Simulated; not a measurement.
## Magnetic state of OsCl4 from several starts

A self-consistent run ends on one state, which hangs on the start. Several orders of OsCl4 are therefore started and their energies compared.

Calculated with an electronic-structure code; PBEsol with U = 1.2 eV on Os d; plane-wave spin-polarised DFT, collinear, default PAW files, self-consistent single point.

## Step 1: The starting structure

Symmetry: Cmmm, No. 65, orthorhombic system. Conventional cell: a = 7.929 Å, b = 8.326 Å, c = 3.560 Å, α = 90.00°, β = 90.00°, γ = 90.00°. Os has 6 Cl at 2.26 to 2.38 Å nearest. Cl has 2 Os at 2.38 Å nearest. Nearest to Cl lie 1 Os at 2.26 Å. Farther neighbours and most contacts between anions are not listed.

## Step 2: Start 1: ferro +

A self-consistent run from these starting moments shows which magnetic state they lead to.

All moments start parallel, the simplest order.

input.yaml

```yaml
crystal:
  lattice:
    - [3.9645, -4.163, 0.0]
    - [3.9645, 4.163, 0.0]
    - [0.0, 0.0, 3.56]
  atoms:
    - { symbol: Os, position: [0.0, 0.0, 0.0], spin: 2.0 }
    - { symbol: Cl, position: [0.8106, 0.1894, 0.5] }
    - { symbol: Cl, position: [0.1894, 0.8106, 0.5] }
    - { symbol: Cl, position: [0.2852, 0.2852, 0.0] }
    - { symbol: Cl, position: [0.7148, 0.7148, 0.0] }
magnetization:
  spin_polarized: true
kpoints:
  mp_grid: { grid: [6, 6, 8] }
hamiltonian:
  xc: pbesol
  hubbard:
    sites: [{ species: Os, l: d, u_eff: 1.2 }]
    projectors: ortho-atomic
scf:
  occupations: { method: fermi_dirac, width: 0.05 }
checkpoint:
  write: ground.run
  compress: false
  write_wavefunctions: false
  write_every: 100000
```

Run with:

```
> dft run input.yaml --threads 4 --pin off --max-ram 8192MiB --backend cpu --events-out ev --progress --plain --runs-dir out
```

Numbers of over 12 decimals in the logs are rounded to 6 here.

What it wrote:

```text
Engine: dft, aarch64-unknown-linux-gnu
Pseudopotentials: kind: paw
Pseudopotential: Os, paw, valence charge 16, recommended cutoff 420 eV (normal), Os.paw
Pseudopotential: Cl, paw, valence charge 7, recommended cutoff 420 eV (normal), Cl.paw
Functional definition: PBEsol
  exchange = pbesol_x
  correlation = pbesol_c
Crystal: 5 atoms, lattice volume = 117.510 Å³
Basis set: ecut = 420 eV, 2303 PW (Γ)
Bands: 28, of which v1, the nominal top of the filled ones, is band 22 counted from 1 (21 counted from 0)
Symmetry: 8 space group operations
Space group: Cmmm (ITA 65), of the structure as read, at distance tolerance 4.9e-5 Å
Magnetic group: BNS 65.481 (UNI 579), of the structure as read, at distance tolerance 4.9e-5 Å
k-points: 65 of 288
Non-local potential: Os, projectors of the file, l = 0: 3, l = 1: 2, l = 2: 2, l = 3: 1
Non-local potential: Cl, projectors of the file, l = 0: 2, l = 1: 2, l = 2: 2
PAW form: soft (Blöchl's): semilocal exchange-correlation on the pseudo side does not see the compensation charge
PAW frozen core: Os, regenerated for the run's functional, and the local potential with it (the file was generated under x = pbe(κ = 0.804, μ = 0.219515), c = pbe(β = 0.066725))
PAW frozen core: Cl, regenerated for the run's functional, and the local potential with it (the file was generated under x = pbe(κ = 0.804, μ = 0.219515), c = pbe(β = 0.066725))
PAW one-centre angular grid: Os, 590 points (default); XC on 64 Gauss nodes
PAW one-centre angular grid: Cl, 110 points (default); XC on 64 Gauss nodes
Initial density: superposition of atomic densities (chi_scale 0.1, normalization cell, long waves kept (reshape's long-wave potential 0.08 eV rms))
Starting moments: Σ|m| = 2 μB on 1 of 5 sites
Initial wavefunctions: pseudopotential atomic-orbital guess
Functional: x = pbesol(κ = 0.804, μ = 0.123457), c = pbesol(β = 0.046)
SCF iter   1: F=—  HF=-15496.007469 eV  |F-HF|=—  |Δ(HF+E_count)|=         —  Δρ=5.02e-2 (↑2.68e-2 ↓5.02e-2)  dr2=9.25e0  dr2_m=8.06e-1  M=1.619 μB ∫|m|=1.769 μB  β_m=0.30  ethr=3.10e-3  ⟨swp⟩=7.3  Hψ=16899  notcnv=0
preconditioner: auto → Kerker (q_TF=auto, 2.316 Å⁻¹)  [metal: Δε(μ)=0.015 eV  Ē_g=10.403 eV  σ=0.050 eV  W_gap=0.08  n_scr=22 (ndim 8)  ℏωp=20.6 eV  f_vac=0.026  D(μ)=3.58/eV (n_scr^D=26)]
spin=Collinear: Kerker preconditioning applied to the charge; magnetization (m = ρ↑ − ρ↓) channel mixes plain (no charge-response kernel on spin).
SCF iter   2: F=—  HF=-15495.246063 eV  |F-HF|=—  |Δ(HF+E_count)|=   7.61e-1  Δρ=2.64e-2 (↑2.20e-2 ↓2.64e-2)  dr2=2.06e0  dr2_m=3.63e-1  M=1.916 μB ∫|m|=2.040 μB  β_m=0.30  ethr=3.10e-3  ⟨swp⟩=2.2  Hψ=6367  notcnv=0  defer=118
SCF iter   3: F=—  HF=-15495.109697 eV  |F-HF|=—  |Δ(HF+E_count)|=   1.36e-1  Δρ=1.67e-2 (↑1.67e-2 ↓1.47e-2)  dr2=4.16e-1  dr2_m=1.85e-1  M=1.978 μB ∫|m|=2.095 μB  β_m=0.30  ethr=3.10e-3  ⟨swp⟩=2.0  Hψ=4412  notcnv=0  defer=118
SCF iter   4: F=—  HF=-15495.106847 eV  |F-HF|=—  |Δ(HF+E_count)|=   2.85e-3  Δρ=1.05e-2 (↑1.05e-2 ↓9.23e-3)  dr2=5.59e-2  dr2_m=9.65e-2  M=1.992 μB ∫|m|=2.107 μB  β_m=1.00  ethr=9.46e-4  ⟨swp⟩=2.5  Hψ=6415  notcnv=0  defer=130
SCF iter   5: F=—  HF=-15495.180339 eV  |F-HF|=—  |Δ(HF+E_count)|=   7.35e-2  Δρ=2.01e-3 (↑1.84e-3 ↓2.01e-3)  dr2=1.78e-2  dr2_m=7.68e-4  M=1.998 μB ∫|m|=2.127 μB  β_m=0.30  ethr=1.27e-4  ⟨swp⟩=2.0  Hψ=6935  notcnv=0  defer=130
SCF iter   6: F=—  HF=-15495.199054 eV  |F-HF|=—  |Δ(HF+E_count)|=   1.87e-2  Δρ=1.64e-3 (↑1.19e-3 ↓1.64e-3)  dr2=1.18e-2  dr2_m=5.04e-4  M=1.999 μB ∫|m|=2.123 μB  β_m=0.30  ethr=4.05e-5  ⟨swp⟩=2.4  Hψ=6309  notcnv=0  defer=130
Mixer restart at iter 6: flushing history
spin-set hold released at iteration 6 (site moments contracting): the magnetisation degrees of freedom join the quasi-Newton model from the next iteration; the mixer history was flushed
SCF iter   7: F=—  HF=-15495.206562 eV  |F-HF|=—  |Δ(HF+E_count)|=   7.51e-3  Δρ=1.00e-3 (↑7.60e-4 ↓1.00e-3)  dr2=3.18e-3  dr2_m=3.45e-4  M=1.999 μB ∫|m|=2.120 μB  β_m=0.61  ethr=2.68e-5  ⟨swp⟩=1.0  Hψ=3699  notcnv=0  defer=130
SCF iter   8: F=—  HF=-15495.216617 eV  |F-HF|=—  |Δ(HF+E_count)|=   1.01e-2  Δρ=3.54e-4 (↑2.81e-4 ↓3.54e-4)  dr2=7.60e-4  dr2_m=4.26e-5  M=1.999 μB ∫|m|=2.114 μB  β_m=0.68  ethr=7.23e-6  ⟨swp⟩=2.1  Hψ=5218  notcnv=0  defer=130
SCF iter   9: F=—  HF=-15495.217157 eV  |F-HF|=—  |Δ(HF+E_count)|=   5.40e-4  Δρ=1.62e-4 (↑1.51e-4 ↓1.62e-4)  dr2=3.38e-4  dr2_m=5.16e-6  M=1.999 μB ∫|m|=2.111 μB  β_m=0.84  ethr=1.73e-6  ⟨swp⟩=1.3  Hψ=3992  notcnv=0  defer=129
SCF iter  10: F=—  HF=-15495.217339 eV  |F-HF|=—  |Δ(HF+E_count)|=   1.82e-4  Δρ=5.42e-5 (↑4.97e-5 ↓5.42e-5)  dr2=2.99e-5  dr2_m=1.10e-6  M=1.999 μB ∫|m|=2.110 μB  β_m=0.92  ethr=7.67e-7  ⟨swp⟩=2.0  Hψ=5208  notcnv=0  defer=129
SCF iter  11: F=—  HF=-15495.217350 eV  |F-HF|=—  |Δ(HF+E_count)|=   1.01e-5  Δρ=1.50e-5 (↑1.47e-5 ↓1.50e-5)  dr2=1.36e-6  dr2_m=1.23e-7  M=1.999 μB ∫|m|=2.110 μB  β_m=0.96  ethr=6.79e-8  ⟨swp⟩=2.0  Hψ=5149  notcnv=0  defer=129
SCF iter  12: F=—  HF=-15495.217351 eV  |F-HF|=—  |Δ(HF+E_count)|=   1.11e-6  Δρ=6.31e-6 (↑4.19e-6 ↓6.31e-6)  dr2=2.99e-7  dr2_m=6.30e-9  M=1.999 μB ∫|m|=2.110 μB  β_m=0.98  ethr=3.10e-9  ⟨swp⟩=2.0  Hψ=5216  notcnv=0  defer=129
SCF iter  13: F=-15495.217351 eV  HF=-15495.217351 eV  |F-HF|=9.11e-9  |Δ(HF+E_count)|=   1.15e-7  Δρ=1.99e-6 (↑1.64e-6 ↓1.99e-6)  dr2=3.06e-8  dr2_m=8.37e-10  M=1.999 μB ∫|m|=2.110 μB  ethr=2.27e-10  ⟨swp⟩=2.2  Hψ=7027  notcnv=0
SCF 1 converged in 13 iterations: F = -15495.217351 eV  dr2 = 3.06e-8
  greatest PAW one-centre occupation: 1.000 electrons in one spin orbital (limit 2), on the Os atom at site 0 (counted from 0), in its partial waves of l = 0
Symmetry: 4 space group operations
k-points: 100 of 288
Initial density: read from a saved state, or passed on in memory by an earlier SCF of this step, an earlier step, the calling program or the single point that the run made first
Starting moments: Σ|m| = 2 μB on 1 of 5 sites; this step starts from the density that it was given
SCF iter   1: F=—  HF=-15494.834065 eV  |F-HF|=—  |Δ(HF+E_count)|=         —  Δρ=1.20e-2 (↑3.29e-4 ↓1.20e-2)  dr2=7.16e-2  dr2_m=3.94e-2  M=1.971 μB ∫|m|=2.069 μB  ethr=2.27e-6  ⟨swp⟩=1.0  Hψ=43158  notcnv=0
preconditioner: auto → Kerker (q_TF=auto, 2.316 Å⁻¹)  [metal: Δε(μ)=0.084 eV  Ē_g=10.643 eV  σ=0.050 eV  W_gap=0.38  n_scr=22 (ndim 8)  ℏωp=20.6 eV  f_vac=0.046  D(μ)=0.55/eV (n_scr^D=0)]
spin=Collinear: Kerker preconditioning applied to the charge; magnetization (m = ρ↑ − ρ↓) channel mixes plain (no charge-response kernel on spin).
SCF iter   2: F=—  HF=-15495.217281 eV  |F-HF|=—  |Δ(HF+E_count)|=         —  Δρ=1.04e-3 (↑2.93e-4 ↓1.04e-3)  dr2=1.56e-3  dr2_m=1.86e-4  M=1.999 μB ∫|m|=2.110 μB  ethr=2.27e-6  ⟨swp⟩=1.0  Hψ=26237  notcnv=0
preconditioner: auto → Resta (q_TF=auto, 2.316 Å⁻¹)  ε∞=4.7  [insulator: Δε(μ)=0.464 eV  Ē_g=10.662 eV  σ=0.050 eV  W_gap=0.97  n_scr=22 (ndim 8)  ℏωp=20.6 eV  f_vac=0.046  D(μ)=0.01/eV (n_scr^D=0)  ε∞_Penn≈4.7]
spin=Collinear: Resta preconditioning applied to the charge; magnetization (m = ρ↑ − ρ↓) channel mixes plain (no charge-response kernel on spin).
SCF iter   3: F=—  HF=-15495.217353 eV  |F-HF|=—  |Δ(HF+E_count)|=   7.18e-5  Δρ=4.98e-5 (↑2.75e-5 ↓4.98e-5)  dr2=1.70e-5  dr2_m=3.05e-7  M=1.999 μB ∫|m|=2.110 μB  ethr=2.27e-6  ⟨swp⟩=1.0  Hψ=12076  notcnv=0
SCF iter   4: F=—  HF=-15495.217351 eV  |F-HF|=—  |Δ(HF+E_count)|=   2.08e-6  Δρ=2.99e-6 (↑2.39e-6 ↓2.99e-6)  dr2=5.50e-8  dr2_m=5.42e-10  M=1.999 μB ∫|m|=2.110 μB  ethr=2.27e-10  ⟨swp⟩=2.5  Hψ=15288  notcnv=0
SCF iter   5: F=-15495.217351 eV  HF=-15495.217351 eV  |F-HF|=5.40e-10  |Δ(HF+E_count)|=   9.24e-9  Δρ=4.31e-7 (↑4.31e-7 ↓3.90e-7)  dr2=7.53e-10  dr2_m=2.82e-11  M=1.999 μB ∫|m|=2.110 μB  ethr=1.25e-10  ⟨swp⟩=1.0  Hψ=14365  notcnv=0
SCF iter   6: F=-15495.217351 eV  HF=-15495.217351 eV  |F-HF|=5.15e-10  |Δ(HF+E_count)|=  7.28e-12  Δρ=4.28e-7 (↑4.28e-7 ↓3.87e-7)  dr2=7.41e-10  dr2_m=2.87e-11  M=1.999 μB ∫|m|=2.110 μB  ethr=1.71e-12  ⟨swp⟩=1.0  Hψ=18243  notcnv=0
SCF 2 converged in 6 iterations: F = -15495.217351 eV  dr2 = 7.41e-10
an SCF from another whole filling of 1 corrected shell (2 electrons), with 4 of the crystal's symmetry operations given up (100 k-points in place of 65), reached no lower state that the run goes on to. This is no proof of a minimum. Whole fillings of corrected shells: 1 of 1 tried, 0 with no close
SCF converged after 13 iterations
Magnetization: 1.9993 μB (22.9996 up, 21.0004 down)
Absolute magnetization: 2.1084 μB (∫|ρ↑−ρ↓|, with the PAW one-centre terms)
Spin contamination: 0.0052 ħ² per cell (⟨S²⟩ above its minimum at these occupations)
Per-site moments (μB) at R_I (Å): [(1.012006, 0.932807), (0.032947, 0.980948), (0.032947, 0.980948), (0.185037, 0.932807), (0.185037, 0.932807)]
Free energy (F): -15495.217351 eV
Harris-Foulkes:  -15495.217351 eV  (|F-HF|=9.11e-9)
Internal energy: -15495.217075 eV  (E = F + TS)
E sigma→0 (E₀):  -15495.217213 eV
Entropy (-TS):   -0.000276 eV (-0.055 meV/atom)
Fermi energy:    5.087662 eV
--- Per-component energies (eV) ---
  E_band       = -442.928720
  E_kinetic    = 1202.923729
  E_local      = -3546.236785  (includes V_loc(G=0)·N_el)
  E_nonlocal   = 117.211218
  E_hartree    = 1374.838177
  E_xc         = -684.955125
  E_vxc        = -763.703668  (∫ρ·V_xc dr)
  E_hubbard    = 0.920610  (on-site DFT+U / exact-exchange correction)
  E_vhub       = -2.047458  (the Hubbard potential's part of the band-sum identity)
  E_paw        = -11446.678843  (= ΣΔE_a)
  E_vpaw       = -200.754157  (= ΣTr[D̂ρ^β])
  E_aug_tail   = 0.000311  (compensation charges beyond the density's cutoff)
  E_ewald      = -2513.802029
  E_core_change = 0.561661  (= ΣΔE_core)
  E_smearing   = -0.000276  (= −TS)
  E_closure    = -0.000000  (closes the sum)
  Σ components = -15495.217351   (vs F -15495.217351, Δ=0.00e0)
Occupation matrices written to <dir>
```

The job ended after 50 s (4 threads of Arm Neoverse V2, shared host; peak memory 1.6 GiB).

The column dr2 measures how far the density is from self-consistency, as an energy; F and HF (Harris–Foulkes) agree once it is small.

Site moment by atom:

```
atom  site moment (μB)
 Os1              1.01
 Cl2              0.03
 Cl3              0.03
 Cl4              0.19
 Cl5              0.19
```

The run ends ferromagnetic, with moments up to 1.01 μB.

## Step 3: Start 2: antiferro q=(1/2,1/2,1/2) +−

Wavevectors q are in fractions of the reciprocal vectors of the first cell as typed.

Opposed moments come next.

The shells start from the occupation matrices of the lowest run so far, in the hope that the orders share one orbital state.

This order needs a doubled cell of 10 atoms.

input.yaml

```yaml
crystal:
  lattice:
    - [7.929, -8.326, 0.0]
    - [7.929, 0.0, 0.0]
    - [3.9645, -4.163, 3.56]
  atoms:
    - { symbol: Os, position: [0.0, 0.0, 0.0], spin: 2.0 }
    - { symbol: Os, position: [0.5, 0.0, 0.0], spin: -2.0 }
    - { symbol: Cl, position: [0.0606, 0.1894, 0.5] }
    - { symbol: Cl, position: [0.5606, 0.1894, 0.5] }
    - { symbol: Cl, position: [0.4394, 0.8106, 0.5] }
    - { symbol: Cl, position: [0.9394, 0.8106, 0.5] }
    - { symbol: Cl, position: [0.0, 0.2852, 0.0] }
    - { symbol: Cl, position: [0.5, 0.2852, 0.0] }
    - { symbol: Cl, position: [0.0, 0.7148, 0.0] }
    - { symbol: Cl, position: [0.5, 0.7148, 0.0] }
magnetization:
  spin_polarized: true
kpoints:
  mp_grid: { grid: [5, 5, 10] }
hamiltonian:
  xc: pbesol
  hubbard:
    occupation_matrices:
      a0_more:
        matrix:
          - [0.84, 0.0, 0.0, 0.2116, 0.0]
          - [0.0, 0.9869, 0.0, 0.0, 0.0]
          - [0.0, 0.0, 0.4472, 0.0, 0.0]
          - [0.2116, 0.0, 0.0, 0.6387, 0.0]
          - [0.0, 0.0, 0.0, 0.0, 0.9869]
      a0_less:
        matrix:
          - [0.829, 0.0, 0.0, 0.2207, 0.0]
          - [0.0, 0.3804, 0.0, 0.0, 0.0]
          - [0.0, 0.0, 0.4015, 0.0, 0.0]
          - [0.2207, 0.0, 0.0, 0.616, 0.0]
          - [0.0, 0.0, 0.0, 0.0, 0.3545]
    sites:
      - { site: 0, l: d, u_eff: 1.2, starting_ns: [{ spin: up, occupation_matrix: a0_more }, { spin: down, occupation_matrix: a0_less }] }
      - { site: 1, l: d, u_eff: 1.2, starting_ns: [{ spin: up, occupation_matrix: a0_less }, { spin: down, occupation_matrix: a0_more }] }
    projectors: ortho-atomic
scf:
  occupations: { method: fermi_dirac, width: 0.05 }
  lower_state_search: "off"
checkpoint:
  write: ground.run
  compress: false
  write_wavefunctions: false
  write_every: 100000
output:
  write_density: true
  write_potential: true
  elf: true
  volumetric_format: npy
```

What it wrote:

```text
[...]
Crystal: 10 atoms, lattice volume = 235.020 Å³
Basis set: ecut = 420 eV, 4619 PW (Γ)
Bands: 56, of which v1, the nominal top of the filled ones, is band 44 counted from 1 (43 counted from 0)
Symmetry: 8 space group operations
[...]
k-points: 54 of 250
[...]
Starting moments: Σ|m| = 4 μB on 2 of 10 sites
Starting magnetic order: antiferromagnet; a translation exchanges its spin sublattices: spin-degenerate at every k-point
[...]
SCF iter   1: F=—  HF=-30992.667167 eV  |F-HF|=—  |Δ(HF+E_count)|=         —  Δρ=4.00e-2 (↑4.00e-2 ↓4.00e-2)  dr2=1.75e1  dr2_m=1.62e0  M=0.000 μB ∫|m|=3.471 μB  β_m=0.30  ethr=3.10e-3  ⟨swp⟩=6.9  Hψ=12232  notcnv=0  defer=55
[...]
SCF iter  16: F=-30990.463693 eV  HF=-30990.463693 eV  |F-HF|=2.55e-10  |Δ(HF+E_count)|=   1.96e-8  Δρ=1.72e-7 (↑1.72e-7 ↓1.72e-7)  dr2=4.79e-10  dr2_m=2.05e-11  M=0.000 μB ∫|m|=3.924 μB  ethr=1.39e-11  ⟨swp⟩=1.4  Hψ=8479  notcnv=0
SCF 1 converged in 16 iterations: F = -30990.463693 eV  dr2 = 4.79e-10
[...]
SCF converged after 16 iterations
Magnetization: 0.0000 μB (44.0000 up, 44.0000 down)
Absolute magnetization: 3.9208 μB (∫|ρ↑−ρ↓|, with the PAW one-centre terms)
[...]
Per-site moments (μB) at R_I (Å): [(1.008289, 0.932807), (-1.008289, 0.932807), (-3.1395904847246182e-18, 0.980948), (-3.0689757301921914e-18, 0.980948), (6.054606396224765e-18, 0.980948), (5.141844023135776e-18, 0.980948), (0.164330, 0.932807), (-0.164330, 0.932807), (0.164330, 0.932807), (-0.164330, 0.932807)]
Free energy (F): -30990.463693 eV
[...]
Internal energy: -30990.463527 eV  (E = F + TS)
E sigma→0 (E₀):  -30990.463610 eV
Entropy (-TS):   -0.000166 eV (-0.017 meV/atom)
Fermi energy:    5.077913 eV
[...]
--- Specified on-site occupations, and those of the state reported ---
  electrons in the specified blocks: 12.9622 specified, 12.9642 found
  site 1 (l=d) ↓: largest change of an orbital's occupation 0.0075; electrons 3.8997 specified, 3.8971 found; spectral distance 0.0090
  site 0 (l=d) ↑: largest change of an orbital's occupation 0.0075; electrons 3.8997 specified, 3.8971 found; spectral distance 0.0090
[...]
--- Band table (eV; the first three rows and the last of 108) ---
  k-point 0 ↑: bands = [... 40 lower, 3.8164, 3.8459, 4.3086, 4.4105, 5.5447, 5.6397, 7.3186, 7.7584, ... 8 higher]
  k-point 1 ↑: bands = [... 40 lower, 3.7478, 4.0901, 4.3147, 4.3480, 5.5661, 5.6119, 7.1226, 7.5706, ... 8 higher]
  k-point 2 ↑: bands = [... 40 lower, 3.9658, 4.3094, 4.3620, 4.4129, 5.6047, 5.6469, 6.8532, 7.3169, ... 8 higher]
  k-point 53 ↓: bands = [... 40 lower, 3.6704, 3.8146, 4.4579, 4.6275, 5.7311, 5.7887, 7.2991, 7.7404, ... 8 higher]
Occupation matrices written to <dir>
```

Wall time 21 s (4 threads); peak memory 1.4 GiB.

Site moment by atom:

```csv
atom,site moment (μB)
Os1,1.01
Os2,-1.01
Cl3,0.00
Cl4,0.00
Cl5,0.00
Cl6,0.00
Cl7,0.16
Cl8,-0.16
Cl9,0.16
Cl10,-0.16
```

The run ends antiferromagnetic, with moments up to 1.01 μB, 2.90 meV an atom below the first run in free energy.

## Step 4: Start 3: antiferro q=(1/2,1/2,0) +−

A self-consistent run from these starting moments shows which magnetic state they lead to.

To compare like with like, the orbital state of the lowest run so far is carried over.

This order needs a doubled cell of 10 atoms.

This run holds the same structure in another cell (c 6.762 → 3.560 Å, α 54.1 → 90.0°, β 31.8 → 90.0°).

input.yaml

```yaml
crystal:
  lattice:
    - [7.929, -8.326, 0.0]
    - [7.929, 0.0, 0.0]
    - [0.0, 0.0, 3.56]
  atoms:
    - { symbol: Os, position: [0.0, 0.0, 0.0], spin: 2.0 }
    - { symbol: Os, position: [0.5, 0.0, 0.0], spin: -2.0 }
    - { symbol: Cl, position: [0.3106, 0.1894, 0.5] }
    - { symbol: Cl, position: [0.8106, 0.1894, 0.5] }
    - { symbol: Cl, position: [0.6894, 0.8106, 0.5] }
    - { symbol: Cl, position: [0.1894, 0.8106, 0.5] }
    - { symbol: Cl, position: [0.0, 0.2852, 0.0] }
    - { symbol: Cl, position: [0.5, 0.2852, 0.0] }
    - { symbol: Cl, position: [0.0, 0.7148, 0.0] }
    - { symbol: Cl, position: [0.5, 0.7148, 0.0] }
magnetization:
  spin_polarized: true
kpoints:
  mp_grid: { grid: [3, 6, 8] }
hamiltonian:
  xc: pbesol
  hubbard:
    occupation_matrices:
      a0_more:
        matrix:
          - [0.8438, 0.0, 0.0, 0.2102, 0.0]
          - [0.0, 0.9849, 0.0, 0.0, 0.0]
          - [0.0, 0.0, 0.4482, 0.0, 0.0]
          - [0.2102, 0.0, 0.0, 0.6408, 0.0]
          - [0.0, 0.0, 0.0, 0.0, 0.9794]
      a0_less:
        matrix:
          - [0.8248, 0.0, 0.0, 0.2219, 0.0]
          - [0.0, 0.3855, 0.0, 0.0, 0.0]
          - [0.0, 0.0, 0.401, 0.0, 0.0]
          - [0.2219, 0.0, 0.0, 0.6148, 0.0]
          - [0.0, 0.0, 0.0, 0.0, 0.3589]
    sites:
      - { site: 0, l: d, u_eff: 1.2, starting_ns: [{ spin: up, occupation_matrix: a0_more }, { spin: down, occupation_matrix: a0_less }] }
      - { site: 1, l: d, u_eff: 1.2, starting_ns: [{ spin: up, occupation_matrix: a0_less }, { spin: down, occupation_matrix: a0_more }] }
    projectors: ortho-atomic
scf:
  occupations: { method: fermi_dirac, width: 0.05 }
  lower_state_search: "off"
checkpoint:
  write: ground.run
  compress: false
  write_wavefunctions: false
  write_every: 100000
```

What it wrote:

```text
[...]
Crystal: 10 atoms, lattice volume = 235.020 Å³
Basis set: ecut = 420 eV, 4583 PW (Γ)
Bands: 56, of which v1, the nominal top of the filled ones, is band 44 counted from 1 (43 counted from 0)
Symmetry: 8 space group operations
[...]
k-points: 40 of 144
[...]
Starting moments: Σ|m| = 4 μB on 2 of 10 sites
[...]
Free energy (F): -30990.468545 eV
[...]
Internal energy: -30990.468270 eV  (E = F + TS)
E sigma→0 (E₀):  -30990.468407 eV
Entropy (-TS):   -0.000274 eV (-0.027 meV/atom)
Fermi energy:    5.078043 eV
[...]
--- Specified on-site occupations, and those of the state reported ---
  electrons in the specified blocks: 12.9642 specified, 12.9710 found
[...]
Occupation matrices written to <dir>
[key lines of the parts left out:]
SCF converged after 12 iterations
Magnetization: 0.0000 μB (44.0000 up, 44.0000 down)
```

It took 9.7 s on 4 threads; peak memory 1.2 GiB; 37 s of CPU time.

Site moment by atom:

```csv
atom,site moment (μB)
Os1,0.989
Os2,-0.989
Cl3,-0.020
Cl4,0.020
Cl5,-0.020
Cl6,0.020
Cl7,0.180
Cl8,-0.180
Cl9,0.180
Cl10,-0.180
```

The run ends antiferromagnetic, with moments up to 0.989 μB, 3.38 meV an atom below the first run in free energy.

[end of part 1 of 2]

[Logs and program files are shortened in this print: banners, set-up blocks, solver, clock and traceback lines can be left out without a mark of their own.]

[Logs are printed without paths, hosts, clocks, repeated set-up lines and the standing remarks that a program may print on its own settings, such as how far it seeks lower states.]

[Hosts, paths, dates, database ids (printed as entryN), source tags and the programs' standing remarks are cut or masked in the printed files.]

[Where a cell is said to come from a database of computed structures, the database is the Materials Project.]
